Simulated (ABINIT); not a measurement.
# AgBr (Bromargyrite): G0W0 on several meshes in ABINIT, part 2 of 2

Wanted: mesh dependence and cost of G0W0 for AgBr (Bromargyrite).

ABINIT 10.8.3; PBE and many-body steps on it, plane waves. Known limits of the many-body steps: not at the basis limit; d shell near the gap, gap tends to lie low; no spin-orbit coupling; coarse k mesh.

So far. Step 4 (6×6×6): The gap on the mesh goes from 0.68 eV to 1.65 eV, a correction of +0.97 eV. Step 5 (Empty states on the mesh, 4×4×4 mesh, 147 bands): On this mesh the gap is 0.676 eV.

## 7. 4×4×4

This step: G0W0 on PBE, plane waves, norm-conserving pseudopotentials.

Contents of run.abi:

```
acell 3*1.0 Angstrom
rprim 
  0.000000000000 2.887250000000 2.887250000000
  2.887250000000 0.000000000000 2.887250000000
  2.887250000000 2.887250000000 0.000000000000
ntypat 2
znucl 47 35
natom 2
typat 1 2
xred 
  0.000000000000 0.000000000000 0.000000000000
  0.500000000000 0.500000000000 0.500000000000
pp_dirpath "pseudos"
pseudos "Ag.upf, Br.upf"
ecut 37
ngkpt 4 4 4
nshiftk 1
shiftk 0 0 0
kptopt 1
chksymbreak 0
istwfk *1
occopt 1
irdwfk 1
optdriver 4
nband 139
gwcalctyp 0
ecutsigx 37
symsigma 1
nkptgw 2
kptgw 
  0.5000000000 0.0000000000 0.0000000000
  0.0000000000 0.0000000000 0.0000000000
bdgw 
  12 15
  11 17
ecuteps 6.5
irdscr 1
ppmodel 1
indata_prefix "in"
outdata_prefix "out"
tmpdata_prefix "tmp"
```

Launch:

```bash
$ OMP_NUM_THREADS=1 mpirun -n 8 abinit run.abi > log
```

What it wrote:

```text
.Version 10.8.3 of ABINIT. v10.8.2 released Aug 2026.

 Symmetries : space group Fm -3 m (#225); Bravais cF (face-center cubic)
[... echo of the input left out ...]
== DATASET  1 ==================================================================
-   mpi_nproc: 8, omp_nthreads: 1 (-1 if OMP is not activated)

--- !DatasetInfo
iteration_state: {dtset: 1, }
dimensions: {natom: 2, nkpt: 8, mband: 139, nsppol: 1, nspinor: 1, nspden: 1, mpw: 3512, }
cutoff_energies: {ecut:  37.0, pawecutdg:  -1.0, }
electrons: {nelect:   2.60000000E+01, charge:   0.00000000E+00, occopt:   1.00000000E+00, tsmear:   1.00000000E-02, }

 SIGMA: Calculation of the GW corrections

 Based on a program developped by R.W. Godby, V. Olevano, G. Onida, and L. Reining.
 Incorporated in ABINIT by V. Olevano, G.-M. Rignanese, and M. Torrent.
.Using double precision arithmetic ; gwpc =  8

[... cell and pseudopotentials left out ...]
--------------------------------------------------------------------------------

 ==== K-mesh for the wavefunctions ====
 Number of points in the irreducible wedge :     8
[... list of points left out ...]
 Together with 48 symmetry operations and time-reversal symmetry
 yields    64 points in the full Brillouin Zone.

 ==== Q-mesh for screening function ====
 Number of points in the irreducible wedge :     8
[... list of points left out ...]
 Together with 48 symmetry operations and time-reversal symmetry
 yields    64 points in the full Brillouin Zone.

 vcoul_init : cutoff-mode = AUXILIARY_FUNCTION
 q-points for optical limit:   1
     1)      0.000010    0.000020    0.000030
 setmesh: FFT mesh size selected  =    45x   45x   45
          total number of points  =        91125

 Number of electrons calculated from density =   26.0000; Expected =   26.0000
[...]
number of omega for Sigma on real axis              0
 max omega for Sigma on real axis  [eV]           0.00
 zcut for avoiding poles [eV]                     0.10

 EPSILON^-1 parameters (SCR file):
 dimension of the eps^-1 matrix on file            259
 dimension of the eps^-1 matrix used               259
 number of plane-waves for wavefunctions          3479
 number of bands                                   139
 number of q-points in IBZ                           8
 number of frequencies                               2
 number of real frequencies                          1
 number of imag frequencies                          1

 matrix elements of self-energy operator (all in [eV])

 Perturbative Calculation

--- !SelfEnergy_ee
iteration_state: {dtset: 1, }
kpoint     : [   0.500,    0.000,    0.000, ]
spin       : 1
KS_gap     :    3.789
QP_gap     :    4.593
Delta_QP_KS:    0.803
data: !SigmaeeData |
     Band     E0 <VxcDFT>   SigX SigC(E0)      Z dSigC/dE  Sig(E)    E-E0       E
       12   4.662 -19.756 -24.013   3.360   0.797  -0.255 -20.471  -0.714   3.948
       13   4.662 -19.756 -24.013   3.360   0.797  -0.255 -20.471  -0.714   3.948
       14   8.451  -8.729  -4.696  -3.926   0.832  -0.203  -8.640   0.089   8.540
[...]
--- !SelfEnergy_ee
iteration_state: {dtset: 1, }
kpoint     : [   0.000,    0.000,    0.000, ]
spin       : 1
KS_gap     :    2.544
QP_gap     :    3.712
Delta_QP_KS:    1.168
data: !SigmaeeData |
     Band     E0 <VxcDFT>   SigX SigC(E0)      Z dSigC/dE  Sig(E)    E-E0       E
[...]
16  14.594 -11.297  -6.448  -4.346   0.819  -0.220 -10.885   0.413  15.007
       17  14.594 -11.297  -6.448  -4.346   0.819  -0.220 -10.885   0.413  15.007

== END DATASET(S) ==============================================================
================================================================================

 -outvars: echo values of variables after computation  --------
           etotal      0.0000000000E+00
            nband         139
             nkpt           8
          spgroup         225
 [... the other variables as echoed above ...]

 Calculation completed.
```

Wall time 7.7 s (8 MPI ranks of Arm Neoverse V2, shared host); peak memory 1.6 GiB; 61 s of CPU time.

Numbers from this step:

```
G0W0 gap on the points computed              : 1.642 eV
starting gap on the mesh                     : 0.6764 eV
k of the valence top                         : 0.5, 0, 0
k of the conduction bottom                   : 0, 0, 0
Z at the valence top                         : 0.797
Z at the conduction bottom                   : 0.825
least direct G0W0 gap on the computed points : 3.712 eV
```

Against G0W0 in ABINIT (6×6×6 mesh, 139 bands, screening to 176.9 eV, Godby-Needs plasmon pole), the gap moves by −0.006 eV.

## 8. The runs together

Times are wall times on 8 MPI ranks of Arm Neoverse V2, shared host, good to a factor of about two. A run's time includes the screening step that it read.

```
  run   mesh  bands  screening cutoff (eV)  DFT gap (eV)  gap on the mesh (eV)  direct (eV)  ε∞ used     time
6×6×6  6×6×6    139                  176.9         0.676                 1.648        3.715     5.96  2.3 min
4×4×4  4×4×4    139                  176.9         0.676                 1.642        3.712     6.72     27 s
```

## 9. What came out

| Property | Result |
| --- | --- |
| 6×6×6 | 1.648 eV |
| 4×4×4 | 1.642 eV |
| known limits | not at the basis limit; d shell near the gap, gap tends to lie low; no spin-orbit coupling; coarse k mesh |

In words: 4×4×4: −0.006 eV against 6×6×6. Bands and cutoff are finite, so the gap is not at the basis limit. The miss can reach some tenths of an eV and take either sign; the mesh is an error of its own. In the G0W0 runs levels were corrected at 2 k points alone, so a gap called «on the mesh» is the least over those, and an edge elsewhere would be missed. A d shell, filled or nearly so, lies near the gap. One-shot GW converges very slowly in bands there, not always from below, and on a semilocal start the gap tends to come out low; starts rich in exact exchange can overshoot instead. The many-body steps are scalar-relativistic: spin-orbit coupling is not in them.

[Paths, hosts, dates, memory and timing lines, banners, echoed tables and standing remarks are left out of the program output.]

[Logs are printed without paths, hosts, clocks, repeated set-up lines and the standing remarks that a program may print on its own settings, such as how far it seeks lower states.]

[Runs of the session that timed out or met a known fault of the program may be left out.]

[Hosts, paths, dates, database ids (printed as entryN), source tags and the programs' standing remarks are cut or masked in the printed files.]

[G0W0 gaps are taken among the corrected bands and points alone; a level outside them can change the order at an edge.]

[Where the unnamed code stands beside ABINIT at settings called matched, ABINIT's density can come from a denser mesh and the files from another edition; pairs whose starting gaps differed by over 0.03 eV were left out, so agreement reads better than it is.]
